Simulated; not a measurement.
# AlN (P6_3mc): B_i (void), q = −1, part 2 of 2

One charge state (−1) of a interstitial in AlN (P6_3mc), run in a cell of 72 host atoms with 1 B put in.

Plane-wave PAW DFT, r2SCAN; relaxation and single points of a defect supercell at fixed charge in a uniform background.

So far: The starting structure; Geometry, r2SCAN.

### Step 2. Geometry, r2SCAN (continued)

Level of this step: plane-wave PAW DFT, r2SCAN; relaxation of all atoms of a defect supercell at fixed charge in a uniform background; PAW set soft_1.

Relaxation path (22 of 24):

```
step  energy less that of the first step (eV)  largest force component (eV/Å)
   1                                   0.0000                          2.9796
   2                                  -2.7145                          2.0335
   3                                  -4.2961                          1.2651
   4                                  -4.6285                          1.4142
   5                                  -5.1884                          1.1305
   6                                  -5.2517                          2.1258
   8                                  -5.8096                          1.0021
   9                                  -5.9781                          0.6338
  10                                  -6.0983                          0.9609
  11                                  -6.2474                          1.6906
  12                                  -6.4936                          1.0562
  13                                  -6.7426                          0.6784
  14                                  -6.8567                          0.6142
  15                                  -6.9342                          0.5063
  16                                  -7.1033                          0.3976
  17                                  -7.2212                          0.4815
  19                                  -7.3615                          0.2819
  20                                  -7.4007                          0.2083
  21                                  -7.4153                          0.1653
  22                                  -7.4186                          0.0480
  23                                  -7.4172                          0.1003
  24                                  -7.4192                          0.0128
```

Relaxation step 23 was tried and not accepted.

The atoms that moved most (Å, from the sites as typed, ahead of the random displacement, the mean shift of all atoms taken out):

```
atom      dx      dy      dz  length
 B73  -1.321   0.993   0.713   1.800
 N43  -0.390  -0.242   0.972   1.075
Al41   0.000  -0.046  -0.294   0.298
Al66   0.224   0.113  -0.007   0.251
Al34  -0.043  -0.201   0.142   0.250
Al42  -0.180   0.038   0.161   0.244
 N40   0.038  -0.190   0.148   0.244
Al45  -0.026  -0.035  -0.238   0.242
```

The largest force component ends at 0.0128 eV/Å, within the tolerance of 0.02 eV/Å. The energy fell by 7.42 eV, counted from the randomly displaced start.

Neighbours of B73 at the end:

```
atom  distance (Å)
 N43         1.401
Al66         1.974
Al41         1.975
Al34         2.321
Al42         2.354
 N68         2.890
 N67         3.006
 N51         3.028
 N35         3.080
```

Among the atoms that came to bonding distance: N43–B73 1.40 Å (from 2.03).

### Step 3. Single point

The relaxed structure is kept and the sampling changed to a 2×2×2 shifted mesh. This run also reports how far each state near the gap is spread.

The sampling is now a 2×2×2 shifted mesh.

Contents of qm1.point/input.yaml:

```yaml
crystal:
  checkpoint: "../qm1.relax.run"
  host: checkpoint
total_charge: -1
basis:
  ecutwfc: 500
  xc_grid: 2
hamiltonian:
  xc: r2scan
  pseudopotentials: { kind: paw, paw: { folder: soft_1 } }
kpoints:
  mp_grid: { grid: [2, 2, 2], shift: [0.5, 0.5, 0.5] }
scf:
  occupations: { method: fermi_dirac, width: 0.01 }
  max_iter: 60
output:
  forces: true
  eigenvalues: true
  charged_corrections:
    epsilon: [4.49, 4.49, 4.72]
    static_epsilon: [8.15, 8.15, 9.65]
    defect_position: [0.666667, 0.666667, 0.345]
  eigenstates: { localisation: true }
  populations: true
  band_densities: [{ bands: [v1, v1] }, { bands: [c1, c1] }]
  write_density: true
  write_potential: true
  volumetric_format: npy
checkpoint:
  read: "../qm1.relax.run"
  write: "../qm1.point.run"
  compress: false
  write_wavefunctions: false
  write_every: 100000
```

On the command line:

```console
$ dft run input.yaml --threads 4 --pin off --max-ram 7536MiB --backend cpu --events-out ev --progress --plain --runs-dir out
```

Numbers of over 12 decimals in the logs are rounded to 6 here.

Log:

```text
[...]
crystal.checkpoint: the structure is that of <dir>, a `relax` run, at its step 24: its result, under r2scan at a charge of -1 e; 73 atoms read, 0 with a starting moment; crystal.structure_sha256 for this input is
[...]
Crystal: 73 atoms, lattice volume = 748.907 Å³
Basis set: ecut = 500 eV, 18913 PW (Γ), exchange–correlation on 144×144×150 points (8 copies of the dense FFT grid, shifted against one another)
Bands: 219, of which v1, the nominal top of the filled ones, is band 146 counted from 1 (145 counted from 0)
Symmetry: 1 space group operations
[...]
k-points: 4 of 8 (time reversal used)
[...]
Stability of the state it starts from, as read at its close in the unpolarized treatment: not read negative (Ritz values of 1 − χ₀K, real part plus size of imaginary part, from 0.98 to 1.7, by its mixing steps under no symmetry)
[...]
SCF iter   6: F=-33564.713720 eV  HF=-33564.713720 eV  |F-HF|=1.45e-8  |Δ(HF+E_count)|=   2.52e-7  Δρ=3.21e-6  dr2=5.63e-8  dr2_τ=8.32e-9  ethr=3.42e-11  ⟨swp⟩=12.8  Hψ=5960  notcnv=0
SCF 1 converged in 6 iterations: F = -33564.713720 eV  dr2 = 5.63e-8
[...]
SCF converged after 6 iterations
Free energy (F): -33564.713720 eV
[...]
Internal energy: -33564.713720 eV  (E = F + TS)
E sigma→0 (E₀):  -33564.713720 eV
Fermi energy:    10.877012 eV
[...]
--- Forces (eV/Å), atoms counted from 1 ---
  atom   1  Al     0.02303636    -0.01571514    -0.02152315
  atom   2  Al    -0.00769152     0.00752017    -0.02094609
  [... 30 atoms left out ...]
  atom  33  Al     0.04028219    -0.02638696    -0.01932043
  [... 1 atom left out ...]
  atom  35  N      0.03170884    -0.01790264     0.01880532
  [... 5 atoms left out ...]
  atom  41  Al     0.01313129     0.03282978    -0.04981637
  [... 16 atoms left out ...]
  atom  58  Al    -0.02696765     0.02487965    -0.02506041
  [... 1 atom left out ...]
  atom  60  N     -0.04826572     0.01946623     0.02045814
  [... 4 atoms left out ...]
  atom  65  Al     0.03167930    -0.01721428    -0.01859839
  atom  66  Al    -0.03131534    -0.02366537     0.00059581
  atom  67  N      0.05834451    -0.03466068     0.01612392
  atom  68  N     -0.02961322     0.01712680     0.01931186
  [... 4 atoms left out ...]
  atom  73  B      0.04945112     0.09676396     0.09080134
  max |Σ_I F_I| component: 2.96e-3 eV/Å
[...]
F Makov-Payne    = n/a  (the rows are of the electrons' constant alone; dft place-levels tells what screens the charge)
[...]
--- Band table (eV) ---
[...]
[... further k-points left out ...]
--- Löwdin populations: 73 sites ---
  site symbol       q [e]
     0     Al      1.8737
     1     Al      1.8797
  [... 30 atoms left out ...]
    32     Al      1.8655
  [... 1 atom left out ...]
    34      N      6.0551
  [... 5 atoms left out ...]
    40     Al      2.0382
  [... 16 atoms left out ...]
    57     Al      1.8613
  [... 1 atom left out ...]
    59      N      6.0729
  [... 4 atoms left out ...]
    64     Al      1.8606
    65     Al      1.9872
    66      N      6.0745
    67      N      6.0673
  [... 4 atoms left out ...]
    72      B      3.5949
  spilling = 0.008609 (of n_electrons = 292.000000)
--- Band densities, each state counted as filled ---
  window                                       electrons  max residual (eV)  cut levels
  bands: [v1, v1]                               2.000000             1.6e-9           0
  bands: [c1, c1]                               2.000000             8.5e-5           0
```

The job ended after 81 s (4 threads of Arm Neoverse V1, shared host; peak memory 4 GiB).

In the SCF lines HF is the Harris–Foulkes energy and dr2 the Hartree energy of the density residual, in eV; the loop may stop once dr2 is under the threshold and the program's other checks hold. Hψ counts applications of the Hamiltonian.

Under r2SCAN at a 2×2×2 shifted mesh the largest force component on this structure is 0.11 eV/Å, so it isn't at rest in these settings.

From eigenstates.tsv, first k-point; energies on the run's zero. The participation number counts the atoms that a state is spread over, of 73; bands count from 0.

```
spin  band  energy (eV)  occupation  participation  largest share on  share
both   140        6.669        2.00           37.0               N40   0.05
both   141        6.716        2.00           18.7               N48   0.12
both   142        6.765        2.00           21.0               N48   0.12
both   143        6.882        2.00           24.9               N40   0.13
both   144        7.650        2.00            8.2               B73   0.27
both   145       10.440        2.00            6.0               B73   0.33
both   146       11.327        0.00            5.6               B73   0.39
both   147       12.799        0.00           47.3              Al18   0.05
both   148       13.005        0.00           67.7              Al61   0.02
both   149       13.097        0.00           64.7                N3   0.03
both   150       13.197        0.00           63.1              Al42   0.03
```

Under r2SCAN at the first k-point of a 2×2×2 shifted mesh, the highest filled state is spread over 6 of 73 atoms, and the lowest empty one, 0.89 eV above it, is spread over 6 of 73 atoms.

Valence electrons by atom (Löwdin), nearest atoms first, with the excess over far atoms of the same element, which can also hold differences between inequivalent host sites (the log counts sites from 0):

```
atom  distance from the centre (Å)  electrons  excess
 B73                          1.80      3.595       -
 N35                          2.01      6.055  -0.021
Al33                          2.03      1.865  -0.002
Al65                          2.05      1.861  -0.007
 N67                          2.11      6.075  -0.002
Al41                          2.16      2.038   0.170
Al58                          2.37      1.861  -0.006
 N60                          2.39      6.073  -0.003
```

Smooth density of the highest filled band in the ac plane at fractional y = 0.667, through the centre.

Ten steps, logarithmic in the rise over the least value, from '0' (0.00 Å⁻³) to '9' (0.11 Å⁻³), each cell a mean:
```
00000000000000000000000000
00000000000000000000000000
00000000000000000000000000
00000000000000000000000000
00000000000000000000000000
00000000000000000000000000
00000000000000000000000000
00000001221023320000000000
00000013444134431000000000
00000134677635530000000000
11000145789973410110000111
11110135689972102320000122
11011013456632124420120122
10001000112567513320231122
10000011346888731210120011
00000013467899741000010000
00000013467888741000000000
00000012345666431000000000
00000000123222100000000000
00000000000133210000000000
00000000000122100000000000
00000000000000000000000000
00000000000000000000000000
00000000000000000000000000
```
Columns run along a (9.3 Å), rows up along c (10.0 Å).

Smooth density of the lowest empty band in the ac plane at fractional y = 0.667, through the centre.

Values in Å⁻³, 13 rows by 16 columns, each cell a mean:
```
0.00 0.00 0.00 0.00 0.00 0.00 0.00 0.00 0.00 0.00 0.00 0.00 0.00 0.00 0.00 0.00
0.00 0.00 0.00 0.00 0.00 0.00 0.00 0.00 0.00 0.00 0.00 0.00 0.00 0.00 0.00 0.00
0.00 0.00 0.00 0.00 0.00 0.00 0.00 0.00 0.00 0.00 0.00 0.00 0.00 0.00 0.00 0.00
0.00 0.00 0.00 0.00 0.00 0.00 0.00 0.00 0.00 0.00 0.00 0.00 0.00 0.00 0.00 0.00
0.00 0.00 0.00 0.00 0.00 0.00 0.00 0.01 0.01 0.00 0.00 0.00 0.00 0.00 0.00 0.00
0.00 0.00 0.00 0.00 0.00 0.00 0.02 0.11 0.07 0.00 0.00 0.00 0.00 0.00 0.00 0.00
0.00 0.00 0.00 0.00 0.00 0.00 0.01 0.04 0.03 0.03 0.03 0.01 0.00 0.00 0.00 0.00
0.00 0.00 0.00 0.00 0.00 0.00 0.00 0.02 0.11 0.14 0.07 0.02 0.00 0.00 0.00 0.00
0.00 0.00 0.00 0.00 0.00 0.00 0.00 0.02 0.07 0.10 0.06 0.02 0.00 0.00 0.00 0.00
0.00 0.00 0.00 0.00 0.00 0.00 0.00 0.00 0.01 0.03 0.02 0.01 0.00 0.00 0.00 0.00
0.00 0.00 0.00 0.00 0.00 0.00 0.00 0.00 0.00 0.00 0.00 0.00 0.00 0.00 0.00 0.00
0.00 0.00 0.00 0.00 0.00 0.00 0.00 0.00 0.00 0.00 0.00 0.00 0.00 0.00 0.00 0.00
0.00 0.00 0.00 0.00 0.00 0.00 0.00 0.00 0.00 0.00 0.00 0.00 0.00 0.00 0.00 0.00
```
Columns run along a (9.3 Å), rows up along c (10.0 Å).

Electrostatic potential energy in the ac plane at fractional y = 0.667, through the centre. With pseudopotentials it is smooth inside the atoms' cores, unlike the true potential.

Values in eV, 13 rows by 16 columns, each cell a mean:
```
11  8  3  4  9 11  9  4  2  8 11 10  7  2  6 10
11 10  9  9 11 11 11 10  9 11 11 11 10  9 10 11
 9  7  2  4  9 10  9  7  6  9 10 10  6  3  6  9
10  7  1  3  9 10  8  1  0  6 10 10  5  0  4  9
11 10  8  9 11 12 11  8  7 10 11 11 10  8  9 11
10  9  6  6 10 12  9  2  5 10 11 10  7  5  7 10
10  7  0  1  8 12 10  3  4  8 11 10  4 -1  4  9
12 10  7  7 11 12 12 10  7  9 11 11  9  6  8 11
11 10  8  8 10 11 12 11 10 11 11 11  9  7  9 11
10  7  1  2  8 10  9  4  2  7 10  9  5  0  4  9
11  9  5  6 10 11  9  3  1  7 11 11  8  4  7 11
11 10  9  9 11 11 10  9  8 10 11 11 10  8  9 11
10  7  2  3  8 10  9  5  3  8 10  9  5  1  5  9
```
Columns run along a (9.3 Å; values clipped at the 3rd and 97th percentile), rows up along c (10.0 Å).

From the caveats of place-levels on the r2SCAN run of this state at a 2×2×2 shifted mesh, each cut to its opening words:

- charge −1: its alignment with the host at atomic sites is doubtful: the mean over the far sites moves by -0.0630 eV from their farther parts to their nearer, more than [...]
- charge −1: the far atoms show a dipole or second moment of the defect's charge, for which the correction takes or leaves out 0.215 eV: further moments aren't read, and [...]
- charge −1: its displacements don't fall off away from the defect: farther atoms stand 0.034 Å off the host's places

### Step 4. What came out

```
charge                                                                 : −1
total moment                                                           : none, the run has no spin polarisation
energy gained in the first finished relaxation of this state as set up : 7.42 eV, from the start as set up
largest displacement from the places given at the start                : 1.80 Å
neighbours of B73                                                      : N 1.40, Al 1.97, Al 1.98, Al 2.32, Al 2.35, N 2.89 Å
correction by place-levels, image charge and alignment (r2SCAN)        : 0.12 eV
highest filled state at the first k-point                              : spread over 6 of 73 atoms
lowest empty state at the first k-point                                : 0.89 eV above it, spread over 6 of 73 atoms
```

At charge −1 the cell relaxes by 7.42 eV from its start (a figure that depends in part on that start) in its first finished relaxation; after the last one (r2SCAN) atoms stand up to 1.80 Å from the places given at the start; at the first k-point the highest filled state is spread over 6 of 73 atoms and the lowest empty one lies 0.89 eV above it. place-levels (r2SCAN) holds charge −1 at 0 μB (lowest) and 2 μB (1.17 eV over the lowest), and puts (0/−1) at 4.03 eV above the valence top, with a gap of 4.88 eV. The energy fell by 7.419 eV from the randomly displaced start; against the sites as typed, B73 ends farthest off, by 1.80 Å, once the mean shift is taken out. B73 ends 1.80 Å from where it was put, so the defect's name tells the start alone. Against a neutral run at the same places, place-levels reads the difference in charge as narrow (1.10 Å where it is widest against the cell, wide from 1.40 Å); the carrier so read can be that of either run. What this leaves open: r2SCAN makes the gap too small and tends to spread out bound carriers; force components of up to 0.11 eV/Å remain in a run at the final settings.

[Logs are printed without paths, hosts, clocks, repeated set-up lines and the standing remarks that a program may print on its own settings, such as how far it seeks lower states.]

[Hosts, paths, dates, database ids (printed as entryN), source tags and the programs' standing remarks are cut or masked in the printed files.]

[A defect's name tells the site on which it was built; relaxed atoms can leave that site.]

[For some hosts the program warned that the k-mesh of the response run may be too coarse for force constants and the static dielectric constant; such warnings are not shown here.]
